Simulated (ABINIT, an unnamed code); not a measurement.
# A GW chain in ABINIT: Ba2H3I (P-3m1), part 3 of 3

Wanted: ground state, empty states, screening and self-energy for Ba2H3I (P-3m1).

ABINIT 10.8.3.22 (patched build); LDA and many-body steps on it, plane waves. Known limits of the many-body steps: not at the basis limit; no spin-orbit coupling; coarse k mesh.

So far. Step 3 (Bands along the symmetry lines): The gap is 1.962 eV, as in the run before at this level. Step 4 (Empty states on the mesh, 3×3×1 mesh, 274 bands): On this mesh the gap is 2.309 eV. The earlier step found 1.962 eV, so this mesh misses an edge.

### 5. Screening, 3×3×1 mesh, 250 bands, screening to 176.9 eV

The RPA dielectric matrix is built and inverted for each q.

This step: RPA screening on LDA, plane waves, norm-conserving pseudopotentials.

File run.abi:

```
acell 3*1.0 Angstrom
rprim 
  4.536403231722 0.000000000020 0.000000000000
  -2.268201615878 3.928640440471 0.000000000000
  0.000000000000 0.000000000000 8.119554120000
ntypat 3
znucl 56 1 53
natom 6
typat 1 1 2 2 2 3
xred 
  0.666666666667 0.333333333333 0.684719380000
  0.333333333333 0.666666666667 0.315280620000
  0.666666666667 0.333333333333 0.356100520000
  0.333333333333 0.666666666667 0.643899480000
  0.000000000000 0.000000000000 0.500000000000
  0.000000000000 0.000000000000 0.000000000000
pp_dirpath "pseudos"
pseudos "Ba.upf, H.upf, I.upf"
ecut 31
ngkpt 3 3 1
nshiftk 1
shiftk 0 0 0
kptopt 1
chksymbreak 0
istwfk *1
occopt 1
irdwfk 1
optdriver 3
nband 250
ecuteps 6.5
inclvkb 2
awtr 1
symchi 1
indata_prefix "in"
outdata_prefix "out"
tmpdata_prefix "tmp"
```

On the command line:

```bash
> abinit run.abi > log
```

Numbers of over 12 decimals in the logs are rounded to 6 here.

What it wrote:

```text
.Version 10.8.3.22 of ABINIT. v10.8.2 released Aug 2026.

 Symmetries : space group P-3 m 1 (#164); Bravais hP (primitive hexag.)
[... echo of the input left out ...]
== DATASET  1 ==================================================================
-   mpi_nproc: 1, omp_nthreads: -1 (-1 if OMP is not activated)

--- !DatasetInfo
iteration_state: {dtset: 1, }
dimensions: {natom: 6, nkpt: 3, mband: 250, nsppol: 1, nspinor: 1, nspden: 1, mpw: 8061, }
cutoff_energies: {ecut:  31.0, pawecutdg:  -1.0, }
electrons: {nelect:   3.00000000E+01, charge:   0.00000000E+00, occopt:   1.00000000E+00, tsmear:   1.00000000E-02, }

 SCREENING: Calculation of the susceptibility and dielectric matrices

 Based on a program developped by R.W. Godby, V. Olevano, G. Onida, and L. Reining.
 Incorporated in ABINIT by V. Olevano, G.-M. Rignanese, and M. Torrent.
.Using double precision arithmetic ; gwpc =  8

[... cell and pseudopotentials left out ...]
--------------------------------------------------------------------------------

 ==== K-mesh for the wavefunctions ====
 Number of points in the irreducible wedge :     3
[... list of points left out ...]
 Together with 12 symmetry operations and time-reversal symmetry
 yields     9 points in the full Brillouin Zone.

 ==== Q-mesh for the screening function ====
 Number of points in the irreducible wedge :     3
[... list of points left out ...]
 Together with 12 symmetry operations and time-reversal symmetry
 yields     9 points in the full Brillouin Zone.

 setmesh: FFT mesh size selected  =    27x   27x   60
          total number of points  =        43740

 vcoul_init : cutoff-mode = AUXILIARY_FUNCTION
 q-points for optical limit:   1
     1)      0.000010    0.000020    0.000030

- screening: taking advantage of time-reversal symmetry
- Maximum band index for partially occupied states nbvw = 15
- Remaining bands to be divided among processors   nbcw = 235
- Number of bands treated by each node ~235

 Number of electrons calculated from density =   30.0000; Expected =   30.0000
 average of density, n =  0.030721
 r_s =    1.9807
 omega_plasma =   16.9073 [eV]

 calculating chi0 at frequencies [eV] :
  1    0.000000E+00    0.000000E+00
  2    0.000000E+00    1.690732E+01

--------------------------------------------------------------------------------
  q-point number  1        q = ( 0.000000, 0.000000, 0.000000) [r.l.u.]
--------------------------------------------------------------------------------
[... chi0 elements left out ...]
 For q-point:  0.000010 0.000020 0.000030
  dielectric constant =   4.9574
  dielectric constant without local fields =   5.6647

  Average fulfillment of the sum rule on Im[epsilon] for q-point    1 :     96.77  [%]
[... wings left out ...]
  q-point number  2        q = ( 0.333333, 0.000000, 0.000000) [r.l.u.]
--------------------------------------------------------------------------------
[... chi0 elements left out ...]
  Average fulfillment of the sum rule on Im[epsilon] for q-point    2 :     99.19  [%]

 [... 1 further q-points ...]
```

Numbers from this step:

```yaml
eps_infinity_with_local_fields_on_this_mesh_along_the_program_s_q_direction: 4.957
the_same_without_local_fields: 5.665
plasma_frequency: 16.91 eV
plane_waves_in_the_screening_matrix: 761
```

Local fields lower ε∞ by 12 %. On a Γ-centred mesh this coarse the value itself is usually too large, while a short band sum pulls it down.

### 6. Self-energy, 3×3×1 mesh, 250 bands, screening to 176.9 eV

The self-energy is evaluated for the states that the input lists, and the levels follow from it, in one-shot runs by the linearised quasiparticle equation.

This step: G0W0 on LDA, plane waves, norm-conserving pseudopotentials.

Edit run.abi of step 5 so:

```diff
@@ -27,8 +27,17 @@
 irdwfk 1
-optdriver 3
+optdriver 4
 nband 250
+gwcalctyp 0
+ecutsigx 31
+symsigma 1
+nkptgw 2
+kptgw 
+  0.0000000000 0.0000000000 0.0000000000
+  0.3333333333 0.3333333333 0.0000000000
+bdgw 
+  14 18
+  14 17
 ecuteps 6.5
-inclvkb 2
-awtr 1
-symchi 1
+irdscr 1
+ppmodel 1
 indata_prefix "in"
```

On the command line:

```bash
> abinit run.abi > log
```

What it wrote:

```text
.Version 10.8.3.22 of ABINIT. v10.8.2 released Aug 2026.

 Symmetries : space group P-3 m 1 (#164); Bravais hP (primitive hexag.)
[... echo of the input left out ...]
== DATASET  1 ==================================================================
-   mpi_nproc: 1, omp_nthreads: -1 (-1 if OMP is not activated)

--- !DatasetInfo
iteration_state: {dtset: 1, }
dimensions: {natom: 6, nkpt: 3, mband: 250, nsppol: 1, nspinor: 1, nspden: 1, mpw: 8061, }
cutoff_energies: {ecut:  31.0, pawecutdg:  -1.0, }
electrons: {nelect:   3.00000000E+01, charge:   0.00000000E+00, occopt:   1.00000000E+00, tsmear:   1.00000000E-02, }

 SIGMA: Calculation of the GW corrections

 Based on a program developped by R.W. Godby, V. Olevano, G. Onida, and L. Reining.
 Incorporated in ABINIT by V. Olevano, G.-M. Rignanese, and M. Torrent.
.Using double precision arithmetic ; gwpc =  8

[... cell and pseudopotentials left out ...]
--------------------------------------------------------------------------------

 ==== K-mesh for the wavefunctions ====
 Number of points in the irreducible wedge :     3
[... list of points left out ...]
 Together with 12 symmetry operations and time-reversal symmetry
 yields     9 points in the full Brillouin Zone.

 ==== Q-mesh for screening function ====
 Number of points in the irreducible wedge :     3
[... list of points left out ...]
 Together with 12 symmetry operations and time-reversal symmetry
 yields     9 points in the full Brillouin Zone.

 vcoul_init : cutoff-mode = AUXILIARY_FUNCTION
 q-points for optical limit:   1
     1)      0.000010    0.000020    0.000030
 setmesh: FFT mesh size selected  =    40x   40x   80
          total number of points  =       128000

 Number of electrons calculated from density =   30.0000; Expected =   30.0000
 average of density, n =  0.030721
 r_s =    1.9807
 omega_plasma =   16.9073 [eV]

 === KS Band Gaps ===
  >>>> For spin  1
   Minimum direct gap =   2.4719 [eV], located at k-point      :   0.0000  0.0000  0.0000
   Fundamental gap    =   2.3089 [eV], Top of valence bands at :   0.0000  0.0000  0.0000
                                       Bottom of conduction at :   0.3333  0.3333  0.0000
 SIGMA fundamental parameters:
 PLASMON POLE MODEL  1
 number of plane-waves for SigmaX                 8055
 number of plane-waves for SigmaC and W            761
 number of plane-waves for wavefunctions          8055
 number of bands                                   250
 number of independent spin polarizations            1
 number of spinorial components                      1
 number of k-points in IBZ                           3
 number of q-points in IBZ                           3
 number of symmetry operations                      12
 number of k-points in BZ                            9
 number of q-points in BZ                            9
 number of frequencies for dSigma/dE                 9
 frequency step for dSigma/dE [eV]                0.25
 number of omega for Sigma on real axis              0
 max omega for Sigma on real axis  [eV]           0.00
 zcut for avoiding poles [eV]                     0.10

 EPSILON^-1 parameters (SCR file):
 dimension of the eps^-1 matrix on file            761
 dimension of the eps^-1 matrix used               761
 number of plane-waves for wavefunctions          8055
 number of bands                                   250
 number of q-points in IBZ                           3
 number of frequencies                               2
 number of real frequencies                          1
 number of imag frequencies                          1

 matrix elements of self-energy operator (all in [eV])

 Perturbative Calculation

--- !SelfEnergy_ee
iteration_state: {dtset: 1, }
kpoint     : [   0.000,    0.000,    0.000, ]
spin       : 1
KS_gap     :    2.472
QP_gap     :    4.065
Delta_QP_KS:    1.593
data: !SigmaeeData |
     Band     E0 <VxcDFT>   SigX SigC(E0)      Z dSigC/dE  Sig(E)    E-E0       E
       14   1.709 -10.744 -13.929   1.952   0.770  -0.299 -11.693  -0.949   0.760
       15   3.886 -10.469 -13.064   1.416   0.773  -0.294 -11.380  -0.911   2.975
       16   6.358  -8.401  -3.923  -3.644   0.817  -0.224  -7.719   0.682   7.040
       17   6.437  -9.533  -4.745  -3.762   0.810  -0.235  -8.702   0.831   7.268
       18   6.437  -9.533  -4.745  -3.762   0.810  -0.235  -8.702   0.831   7.268

--- !SelfEnergy_ee
iteration_state: {dtset: 1, }
kpoint     : [   0.333,    0.333,    0.000, ]
spin       : 1
KS_gap     :    4.127
QP_gap     :    5.846
Delta_QP_KS:    1.719
data: !SigmaeeData |
     Band     E0 <VxcDFT>   SigX SigC(E0)      Z dSigC/dE  Sig(E)    E-E0       E
       14   2.068 -10.852 -14.136   2.024   0.768  -0.301 -11.820  -0.968   1.101
       15   2.068 -10.852 -14.136   2.024   0.768  -0.301 -11.820  -0.968   1.101
       16   6.195  -8.824  -4.202  -3.697   0.813  -0.230  -8.072   0.752   6.947
       17   6.195  -8.824  -4.202  -3.697   0.813  -0.230  -8.072   0.752   6.947

== END DATASET(S) ==============================================================
================================================================================

 -outvars: echo values of variables after computation  --------
           etotal      0.0000000000E+00
            nband         250
             nkpt           3
          spgroup         164
 [... the other variables as echoed above ...]

 Calculation completed.
```

Numbers from this step:

| Item | Value |
| --- | --- |
| G0W0 gap on the points computed | 3.972 eV |
| starting gap on the mesh | 2.309 eV |
| k of the valence top | 0, 0, 0 |
| k of the conduction bottom | 0.3333, 0.3333, 0 |
| Z at the valence top | 0.773 |
| Z at the conduction bottom | 0.813 |
| least direct G0W0 gap on the computed points | 4.065 eV |

The gap on the mesh goes from 2.31 eV to 3.97 eV, a correction of +1.66 eV. The start differs from the 1.96 eV found before because the two sample other k points.

Limits: finite bands, cutoff and mesh; no spin-orbit coupling; coarse k mesh. v1 is the top filled band, c1 the lowest empty one. The levels before and after the correction (eV, zero at the valence-band top of each column):

```csv
,conduction bottom,valence top
Kohn-Sham,2.31,0.00
G0W0,3.97,0.00
```

```csv
,level,energy (eV)
Kohn-Sham,Γ v2,-2.177
Kohn-Sham,Γ v1,0.000
Kohn-Sham,Γ c1,2.472
Kohn-Sham,Γ c2-c3,2.550
Kohn-Sham,(0.333 0.333 0) v2-v1,-1.818
Kohn-Sham,(0.333 0.333 0) c1-c2,2.309
G0W0,Γ v2,-2.215
G0W0,Γ v1,0.000
G0W0,Γ c1,4.065
G0W0,Γ c2-c3,4.293
G0W0,(0.333 0.333 0) v2-v1,-1.874
G0W0,(0.333 0.333 0) c1-c2,3.972
```

### 8. Results

```json
{
 "LDA gap": "1.96 eV, indirect",
 "G0W0 gap on the mesh": "3.97 eV",
 "G0W0 gap over the zone (rigid shift)": "3.63 eV",
 "GW settings": "3×3×1 mesh, 250 bands, screening to 176.9 eV, Godby-Needs plasmon pole",
 "known limits": "not at the basis limit; no spin-orbit coupling; coarse k mesh"
}
```

In words: G0W0 moves the gap on the mesh from 2.31 eV to 3.97 eV (+1.66 eV), with Z of 0.77 and 0.81 at the edges. The mesh misses the band edges by 0.35 eV in all; a rigid shift gives 3.63 eV for the zone. Local fields lower the RPA ε∞ on this mesh from 5.66 to 4.96; a Γ-centred mesh this coarse tends to raise both, most where the direct gap is narrow, while a short band sum lowers them. Only 2 of the mesh's irreducible points were corrected, so a valley elsewhere could overtake. Bands and cutoff are finite, so the gap is not at the basis limit. The miss can reach some tenths of an eV and take either sign; the mesh is an error of its own. In the G0W0 run levels were corrected at 2 k points alone, so a gap called «on the mesh» is the least over those, and an edge elsewhere would be missed. A denser mesh or path gives a starting gap of 1.96 eV: the GW mesh misses a band edge, so its gaps are not the fundamental one. The 3×3×1 mesh is coarse for this cell, which bears on the long-range parts of exchange and screening. The many-body steps are scalar-relativistic: spin-orbit coupling is not in them.

[Paths, hosts, dates, memory and timing lines, banners, echoed tables and standing remarks are left out of the program output.]

[Logs are printed without paths, hosts, clocks, repeated set-up lines and the standing remarks that a program may print on its own settings, such as how far it seeks lower states.]

[Runs of the session that timed out or met a known fault of the program may be left out.]

[Hosts, paths, dates, database ids (printed as entryN), source tags and the programs' standing remarks are cut or masked in the printed files.]

[G0W0 gaps are taken among the corrected bands and points alone; a level outside them can change the order at an edge.]

[Where the unnamed code stands beside ABINIT at settings called matched, ABINIT's density can come from a denser mesh and the files from another edition; pairs whose starting gaps differed by over 0.03 eV were left out, so agreement reads better than it is.]
